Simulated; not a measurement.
Two G0W0 runs on Ga2Se3 (Imm2).

```yaml
crystal:
  lattice:
    - [-1.92873, 5.83372, 2.81173]
    - [1.92873, -5.83372, 2.81173]
    - [1.92873, 5.83372, -2.81173]
  atoms:
    - { symbol: Ga, position: [0.66912, 0.00902, 0.66010] }
    - { symbol: Ga, position: [0.34892, 0.00902, 0.33990] }
    - { symbol: Se, position: [0.39763, 0.23643, 0.16121] }
    - { symbol: Se, position: [0.07522, 0.23643, 0.83879] }
    - { symbol: Se, position: [0.75911, 0.25911, 0.50000] }
```

The cell and positions are those that the Materials Project relaxed with its own functionals (PBE, PBE+U or r2SCAN), kept fixed.

The first (start LDA, 6×6×6 mesh, 164 empty bands, screening to 69 eV, PAW set soft_1 files; 1 × NVIDIA H100 80GB HBM3 (shared by 6 runs) with 3 threads of AMD EPYC 7R13 (Zen 3), shared host) gave, on its mesh: starting gap 0.41 eV, G0W0 gap 1.56 eV, RPA ε∞ (mean) 8.75, 82 s.

The second changes empty bands from 164 to 465 and screening cutoff (eV) from 69 to 138. What does it give?

It gave: starting gap 0.41 eV, G0W0 gap 1.64 eV, RPA ε∞ (mean) 8.74, 5 min. The G0W0 gap moves by +0.08 eV, +0.00 eV from the start and +0.08 eV from the correction. Σc changes by −0.37 eV at the valence top and −0.28 eV at the conduction bottom, and Σx − Vxc between them by +0.00 eV.

Limits: not at the basis limit; no spin-orbit coupling.

[Paths, hosts, dates, memory and timing lines, banners, echoed tables and standing remarks are left out of the program output.]

[Logs are printed without paths, hosts, clocks, repeated set-up lines and the standing remarks that a program may print on its own settings, such as how far it seeks lower states.]

[Runs of the session that timed out or met a known fault of the program may be left out.]

[Cells called generated may have been cut or substituted from an entry of the Crystallography Open Database or the Materials Project.]

[Hosts, paths, dates, database ids (printed as entryN), source tags and the programs' standing remarks are cut or masked in the printed files.]
